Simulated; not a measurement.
# I_F in Rb2SiF6 (Fm-3m), charge 0, part 2 of 3

Wanted: the geometry of I_F at charge 0 in Rb2SiF6 (Fm-3m), and the states that it brings. We take a cell of 72 host atoms with 1 F taken out and 1 I put in.

Plane-wave PAW DFT, LDA and PBEsol; relaxation and single points of a defect supercell.

So far: Set-up; Geometry, LDA.

## (3) Single point

Level of this step: plane-wave PAW DFT, LDA; single point of a neutral defect supercell on the structure relaxed with LDA.

This run also reports how far each state near the gap is spread.

q0.point/input.yaml

```yaml
crystal:
  checkpoint: "../q0.relax.run"
  host: checkpoint
basis:
  ecutwfc: 420
  xc_grid: 2
hamiltonian:
  xc: lda
kpoints:
  mp_grid: { grid: [1, 1, 1], shift: [0.25, 0.25, 0.25] }
scf:
  occupations: { method: fixed }
  max_iter: 60
output:
  forces: true
  eigenvalues: true
  charged_corrections:
    epsilon: 2.05
    static_epsilon: 4.75
    defect_position: [0.398113, 0.398113, 0.601887]
  eigenstates: { localisation: true }
  populations: true
  band_densities: [{ bands: [v1, v1] }, { bands: [c1, c1] }]
  write_density: true
  write_potential: true
  volumetric_format: npy
checkpoint:
  write: "../q0.point.run"
  compress: false
  write_wavefunctions: false
  write_every: 100000
```

Command:

```bash
dft run input.yaml --threads 4 --pin off --max-ram 6594MiB --backend cpu --events-out ev --progress --plain --runs-dir out
```

Numbers of over 12 decimals in the logs are rounded to 6 here.

Log:

```text
[...]
crystal.checkpoint: the structure is that of <dir>, a `relax` run, at its step 8: its result, under lda at a charge of 0 e; 72 atoms read, 0 with a starting moment; no density is read with it (checkpoint.read); crystal.structure_sha256 for this input is
[...]
Crystal: 72 atoms, lattice volume = 1078.958 Å³
Basis set: ecut = 420 eV, 21187 PW (Γ), exchange–correlation on 160×160×160 points (8 copies of the dense FFT grid, shifted against one another)
Bands: 333, of which v1, the nominal top of the filled ones, is band 261 counted from 1 (260 counted from 0)
Symmetry: 1 space group operations
[...]
k-points: 1
[...]
SCF iter   1: F=—  HF=-100360.750035 eV  |F-HF|=—  |Δ(HF+E_count)|=         —  Δρ=1.63e-2  dr2=1.98e0  ethr=1.77e-3  ⟨swp⟩=6.0  Hψ=1300  notcnv=0  defer=70
[...]
SCF iter   9: F=-100360.134370 eV  HF=-100360.134370 eV  |F-HF|=1.01e-8  |Δ(HF+E_count)|=   2.62e-8  Δρ=1.62e-6  dr2=2.25e-8  ethr=1.92e-11  ⟨swp⟩=10.0  Hψ=2316  notcnv=0
SCF 1 converged in 9 iterations: F = -100360.134370 eV  dr2 = 2.25e-8
[...]
SCF converged after 9 iterations
Free energy (F): -100360.134370 eV
[...]
Internal energy: -100360.134370 eV  (E = F + TS)
E sigma→0 (E₀):  -100360.134370 eV
Fermi energy:    4.365564 eV
[...]
--- Forces (eV/Å), atoms counted from 1 ---
  atom   1  Rb     0.00154061     0.00134047     0.00060969
  atom   2  Rb     0.00011531     0.00030483    -0.00034808
  [... 7 atoms left out ...]
  atom  10  Rb    -0.00134105    -0.00132519     0.00053345
  [... 4 atoms left out ...]
  atom  15  I      0.00000747    -0.00027164    -0.00312723
  [... 6 atoms left out ...]
  atom  22  F     -0.00007764     0.00572369    -0.00253041
  [... 6 atoms left out ...]
  atom  29  Rb    -0.00126004     0.00091485     0.00050230
  [... 6 atoms left out ...]
  atom  36  F     -0.00623214     0.00031177    -0.00279315
  [... 7 atoms left out ...]
  atom  44  F      0.00592483     0.00021761    -0.00282695
  [... 2 atoms left out ...]
  atom  47  Rb     0.00132522    -0.00183405     0.00082348
  [... 4 atoms left out ...]
  atom  52  F     -0.00004421    -0.00641190    -0.00300657
  [... 13 atoms left out ...]
  atom  66  Si     0.00038141     0.00010191     0.00017372
  [... 6 atoms left out ...]
  max |Σ_I F_I| component: 6.24e-5 eV/Å
--- Band table (eV) ---
[...]
--- Löwdin populations: 72 sites ---
  site symbol       q [e]
     0     Rb      8.1528
     1     Rb      8.1346
  [... 7 atoms left out ...]
     9     Rb      8.1525
  [... 4 atoms left out ...]
    14      I     17.2202
  [... 6 atoms left out ...]
    21      F      7.5089
  [... 6 atoms left out ...]
    28     Rb      8.1522
  [... 6 atoms left out ...]
    35      F      7.5086
  [... 7 atoms left out ...]
    43      F      7.5089
  [... 2 atoms left out ...]
    46     Rb      8.1522
  [... 4 atoms left out ...]
    51      F      7.5086
  [... 13 atoms left out ...]
    65     Si      2.3851
  [... 6 atoms left out ...]
  spilling = 0.006404 (of n_electrons = 522.000000)
--- Band densities, each state counted as filled ---
  window                                       electrons  max residual (eV)  cut levels
  bands: [v1, v1]                               2.000000             1.0e-9           0
  bands: [c1, c1]                               2.000000             2.3e-4           0
```

It took 32 s on 4 threads of Arm Neoverse V2, shared host; peak memory 2 GiB; 2 min of CPU time.

In the SCF lines HF is the Harris–Foulkes energy and dr2 the Hartree energy of the density residual, in eV; the loop may stop once dr2 is under the threshold and the program's other checks hold. Hψ counts applications of the Hamiltonian.

States next to the filling edge at the first k-point, on the run's own zero (eigenstates.tsv). The participation number counts the atoms that a state is spread over, of 72; bands count from 0.

| spin | band | energy (eV) | occupation | participation | largest share on | share |
| --- | --- | --- | --- | --- | --- | --- |
| both | 255 | 1.552 | 2.00 | 12.4 | F51 | 0.12 |
| both | 256 | 1.569 | 2.00 | 10.8 | F36 | 0.15 |
| both | 257 | 1.583 | 2.00 | 20.1 | F22 | 0.08 |
| both | 258 | 3.568 | 2.00 | 3.0 | I15 | 0.55 |
| both | 259 | 4.347 | 2.00 | 1.9 | I15 | 0.72 |
| both | 260 | 4.366 | 2.00 | 1.9 | I15 | 0.72 |
| both | 261 | 9.339 | 0.00 | 64.6 | Si66 | 0.04 |
| both | 262 | 10.179 | 0.00 | 9.0 | Si66 | 0.25 |
| both | 263 | 10.688 | 0.00 | 60.8 | F69 | 0.04 |
| both | 264 | 11.143 | 0.00 | 47.6 | F23 | 0.03 |
| both | 265 | 11.153 | 0.00 | 48.8 | F6 | 0.04 |

Under LDA at one point at (¼, ¼, ¼), the highest filled state is spread over 2 of 72 atoms, and the lowest empty one, 4.97 eV above it, is spread over 65 of 72 atoms.

Löwdin populations of the atoms near the centre, and their excess over far atoms of the same element, which can also hold differences between inequivalent host sites (the log counts sites from 0):

| atom | distance from the centre (Å) | electrons | excess |
| --- | --- | --- | --- |
| I15 | 0.89 | 17.220 | - |
| Si66 | 1.71 | 2.385 | 0.162 |
| F22 | 2.38 | 7.509 | -0.010 |
| F36 | 2.38 | 7.509 | -0.010 |
| F44 | 2.38 | 7.509 | -0.010 |
| F52 | 2.39 | 7.509 | -0.010 |
| Rb29 | 3.17 | 8.152 | 0.021 |
| Rb1 | 3.18 | 8.153 | 0.021 |

Smooth density of the highest filled band in the ac plane at fractional y = 0.396, through the centre, with atoms of Rb and F within 0.45 Å of it.

Values in Å⁻³, 13 rows by 16 columns, each cell a mean:
```
0.01 0.02 0.00 0.00 0.00 0.00 0.00 0.00 0.00 0.00 0.00 0.00 0.00 0.00 0.00 0.00
0.00 0.03 0.02 0.00 0.00 0.00 0.00 0.00 0.00 0.00 0.00 0.00 0.00 0.00 0.00 0.00
0.00 0.00 0.01 0.02 0.02 0.00 0.00 0.00 0.00 0.00 0.00 0.00 0.00 0.00 0.00 0.00
0.00 0.00 0.02 0.14 0.19 0.05 0.00 0.00 0.00 0.00 0.00 0.00 0.00 0.00 0.00 0.00
0.01 0.02 0.01 0.11 0.29 0.12 0.00 0.00 0.00 0.01 0.00 0.00 0.00 0.00 0.00 0.00
0.01 0.02 0.01 0.01 0.07 0.06 0.00 0.01 0.00 0.01 0.01 0.00 0.00 0.00 0.00 0.00
0.00 0.00 0.00 0.00 0.00 0.00 0.00 0.00 0.00 0.00 0.00 0.00 0.00 0.00 0.00 0.00
0.00 0.00 0.00 0.00 0.00 0.00 0.00 0.00 0.00 0.02 0.01 0.00 0.00 0.00 0.00 0.00
0.00 0.00 0.00 0.00 0.00 0.00 0.00 0.00 0.00 0.00 0.01 0.00 0.00 0.00 0.00 0.00
0.00 0.00 0.00 0.00 0.00 0.00 0.00 0.00 0.00 0.00 0.00 0.00 0.00 0.00 0.00 0.00
0.00 0.00 0.00 0.00 0.00 0.00 0.00 0.00 0.00 0.00 0.00 0.00 0.00 0.00 0.00 0.00
0.00 0.00 0.00 0.00 0.00 0.00 0.00 0.00 0.00 0.00 0.00 0.00 0.00 0.00 0.00 0.00
0.00 0.00 0.00 0.00 0.00 0.00 0.00 0.00 0.00 0.00 0.00 0.00 0.00 0.00 0.00 0.00
```
Columns run along a (11.5 Å), rows up along c (11.5 Å). Atoms in or near the plane, at fractional coordinates: Rb at (0.37, 0.35), F at (0.40, 0.10), F at (0.10, 0.11), F at (0.10, 0.39), Rb at (0.37, 0.90), F at (0.09, 0.61), F at (0.09, 0.91), Rb at (0.87, 0.38), F at (0.88, 0.12), F at (0.61, 0.10), F at (0.60, 0.40), Rb at (0.88, 0.87), F at (0.88, 0.59), F at (0.60, 0.60) and more.

Smooth density of the lowest empty band in the ac plane at fractional y = 0.396, through the centre, with atoms of Rb and F within 0.45 Å of it.

Ten even steps from '_' (0.00 × 1e-2 Å⁻³) to '@' (4.83 × 1e-2 Å⁻³), each cell a mean:
```
________________________________________________________________
__..--::______________....__________..::________________________
____....______________________________::::____________....______
________________________________________________________..______
________________________________________________________________
________________________________________________________________
__________________....__________________________________________
__________________..::::..______________________________________
____..____________....--..__________--..________________________
____--::__________..::--..__..::::__++@@..______________::::____
____________________......__..--++::__::..______________________
______________________________::----..__________________________
________________________________________________________________
____....____________________________**##..______________________
____..--..__________________________::==..____________..________
________________________________________________________________
______________________....______________________________________
________________________________________________________________
________________________________________________________________
________________________________________________________________
____....______________________________..________________::..____
____..--..______________..::..______..--::______________..::____
________________________________________..______________________
________________________________________________________________
```
Columns run along a (11.5 Å), rows up along c (11.5 Å). Atoms in or near the plane, at fractional coordinates: Rb at (0.37, 0.35), F at (0.40, 0.10), F at (0.10, 0.11), F at (0.10, 0.39), Rb at (0.37, 0.90), F at (0.09, 0.61), F at (0.09, 0.91), Rb at (0.87, 0.38), F at (0.88, 0.12), F at (0.61, 0.10), F at (0.60, 0.40), Rb at (0.88, 0.87), F at (0.88, 0.59), F at (0.60, 0.60) and more.

Valence density in the ac plane at fractional y = 0.396, through the centre, with atoms of Rb and F within 0.45 Å of it. It is the smooth field of the valence electrons, not physical close to the nuclei.

Ten steps, logarithmic in the rise over the least value, from '_' (0 e/Å³) to '@' (11 e/Å³), each cell a mean:
```
==**##++--..__..::==++++==::....::==++==--......::------::......
--##@@@@**::__..--++******++::..::++##%%##--....::==++++++--....
::++%%@@##==..__..==********==::..--##@@@@**--..::==******++==..
....--++++--..____::==++****++--....--**##**--....--++******++--
..____................--====--::..____::----::..__..--==++++++--
..________....::::::::..........______________________..::----::
......____..::--======--::..____......______________............
--====--....::--++****++--::....::==++==::________..--==--::....
==##@@%%==....::==**%%##++--::..--++%%%%**--______::++##%%**--::
--**@@@@##--....--==****++==--::::==%%@@@@++::____..==%%@@@@**--
::--**##**==......::--====----::::--==####++--..____..==##%%**--
::::::----::..____....::::::::::::::::------::..........::------
--==++==::..____..::::..........::==++==--......::------::......
--**%%%%++::....::======--..____::++%%%%**--....--++**++++--....
::++%%@@%%++::..--++****++==::__..==%%@@@@**::..::++******++--..
..::++####++::..::==********==::__..==**##++--....--++******++::
..__..::----..____::==******++--______::--::..____..--++++++==::
..__________________..--======::..__________________..::::----::
..::....____________....::::::........____________..::::::......
::++**++::________..::====--....::--====::________::==****==::..
--**@@@@##--______..--**%%##++::::++##%%##--..____..++%%@@%%++::
::==%%@@%%++::______::**@@@@%%==::==##@@@@**::______--**@@@@**--
::::==****==::..____..::**####++--::==**%%**--..______::==++++--
------::::::......::::::::------::::::------::..__....__....::::
```
Columns run along a (11.5 Å), rows up along c (11.5 Å). Atoms in or near the plane, at fractional coordinates: Rb at (0.37, 0.35), F at (0.40, 0.10), F at (0.10, 0.11), F at (0.10, 0.39), Rb at (0.37, 0.90), F at (0.09, 0.61), F at (0.09, 0.91), Rb at (0.87, 0.38), F at (0.88, 0.12), F at (0.61, 0.10), F at (0.60, 0.40), Rb at (0.88, 0.87), F at (0.88, 0.59), F at (0.60, 0.60) and more.

## (4) Single point on the relaxed structure, PBEsol

PBEsol on the same structure is run to see how far the result rests on the functional, though not on the errors that semilocal functionals share. This run also reports how far each state near the gap is spread.

q0.pbesol/input.yaml, as its differences from q0.point/input.yaml of step 3:

```diff
@@ -7,3 +7,3 @@
 hamiltonian:
-  xc: lda
+  xc: pbesol
 kpoints:
@@ -11,3 +11,3 @@
 scf:
-  occupations: { method: fixed }
+  occupations: { method: fermi_dirac, width: 0.01 }
   max_iter: 60
@@ -27,3 +27,4 @@
 checkpoint:
-  write: "../q0.point.run"
+  read: "../q0.relax.run"
+  write: "../q0.pbesol.run"
   compress: false
```

Log:

```text
[...]
Warning: checkpoint.read: hamiltonian.xc differs: saved lda, current pbesol; the SCF iterates under this deck's functional from the saved state
[...]
Crystal: 72 atoms, lattice volume = 1078.958 Å³
Basis set: ecut = 420 eV, 21187 PW (Γ), exchange–correlation on 160×160×160 points (8 copies of the dense FFT grid, shifted against one another)
Bands: 333, of which v1, the nominal top of the filled ones, is band 261 counted from 1 (260 counted from 0)
Symmetry: 1 space group operations
[...]
k-points: 1
[...]
iter 1 solved again at ethr=3.30e-5 eV; its pass at ethr=3.10e-3 eV (dr2=1.72e-1 eV) is discarded
[...]
SCF iter   8: F=-101588.955796 eV  HF=-101588.955796 eV  |F-HF|=1.90e-8  |Δ(HF+E_count)|=   2.94e-7  Δρ=2.94e-6  dr2=6.65e-8  ethr=1.92e-11  ⟨swp⟩=20.0  Hψ=3466  notcnv=0
SCF 1 converged in 8 iterations: F = -101588.955796 eV  dr2 = 6.65e-8
[...]
atom  66  Si     0.00051878     0.00025958    -0.16196185
[...]
max |Σ_I F_I| component: 9.97e-5 eV/Å
--- Band table (eV) ---
[...]
--- Löwdin populations: 72 sites ---
  site symbol       q [e]
     0     Rb      8.1476
     1     Rb      8.1292
[...]
9     Rb      8.1472
[...]
14      I     17.2287
[...]
21      F      7.5150
[...]
28     Rb      8.1470
[...]
35      F      7.5147
[...]
43      F      7.5150
  [... 2 atoms left out ...]
    46     Rb      8.1469
  [... 4 atoms left out ...]
    51      F      7.5147
  [... 13 atoms left out ...]
    65     Si      2.3691
  [... 6 atoms left out ...]
  spilling = 0.006219 (of n_electrons = 522.000000)
--- Band densities, each state counted as filled ---
  window                                       electrons  max residual (eV)  cut levels
  bands: [v1, v1]                               2.000000             1.6e-9           0
  bands: [c1, c1]                               2.000000             8.7e-5           0
[key lines of the parts left out:]
SCF converged after 8 iterations
Free energy (F): -101588.955796 eV
Fermi energy:    7.219064 eV
```

Elapsed: 28 s, on 4 threads; peak memory 2.1 GiB.

Under PBEsol at one point at (¼, ¼, ¼) the largest force component on this structure is 0.36 eV/Å, so it isn't at rest in these settings.

Under PBEsol at one point at (¼, ¼, ¼), the highest filled state is spread over 2 of 72 atoms, and the lowest empty one, 5.27 eV above it, is spread over 57 of 72 atoms.

Smooth density of the highest filled band in the ac plane at fractional y = 0.396, through the centre, with atoms of Rb and F within 0.45 Å of it.

Ten steps, logarithmic in the rise over the least value, from '_' (0.00 Å⁻³) to '@' (0.34 Å⁻³), each cell a mean:
```
..----..________________________________________________________
__--++==..______________________________________________________
____--**++..____________________________________________________
______::::____....______________________________________________
________..::------::..__________________________________________
______..::==******++--..________________________________________
______..--++##%%@@%%**--________________________________________
________..==##@@@@@@%%++..______________________________________
..::--++::::++%%@@@@%%**::......__::==::::______________________
..--++**++..--++##%%##++::..::::....==++==::__________....::____
__..::..::..__::==++**==....::::..____......____________________
________________..::::::____......______________________________
____________________________________..__________________________
__________________________________::++==________________________
____________________________________--====..____________________
________________________________________--::____________________
________________________________________________________________
________________________________________________________________
________________________________________________________________
______________________________________________________..________
______________________________________________________....______
________________________________________________________..::____
________________________________________________________________
....____________________________________________________________
```
Columns run along a (11.5 Å), rows up along c (11.5 Å). Atoms in or near the plane, at fractional coordinates: Rb at (0.37, 0.35), F at (0.40, 0.10), F at (0.10, 0.11), F at (0.10, 0.39), Rb at (0.37, 0.90), F at (0.09, 0.61), F at (0.09, 0.91), Rb at (0.87, 0.38), F at (0.88, 0.12), F at (0.61, 0.10), F at (0.60, 0.40), Rb at (0.88, 0.87), F at (0.88, 0.59), F at (0.60, 0.60) and more.

[end of part 2 of 3]

[Logs are printed without paths, hosts, clocks, repeated set-up lines and the standing remarks that a program may print on its own settings, such as how far it seeks lower states.]

[Hosts, paths, dates, database ids (printed as entryN), source tags and the programs' standing remarks are cut or masked in the printed files.]

[A defect's name tells the site on which it was built; relaxed atoms can leave that site.]

[For some hosts the program warned that the k-mesh of the response run may be too coarse for force constants and the static dielectric constant; such warnings are not shown here.]
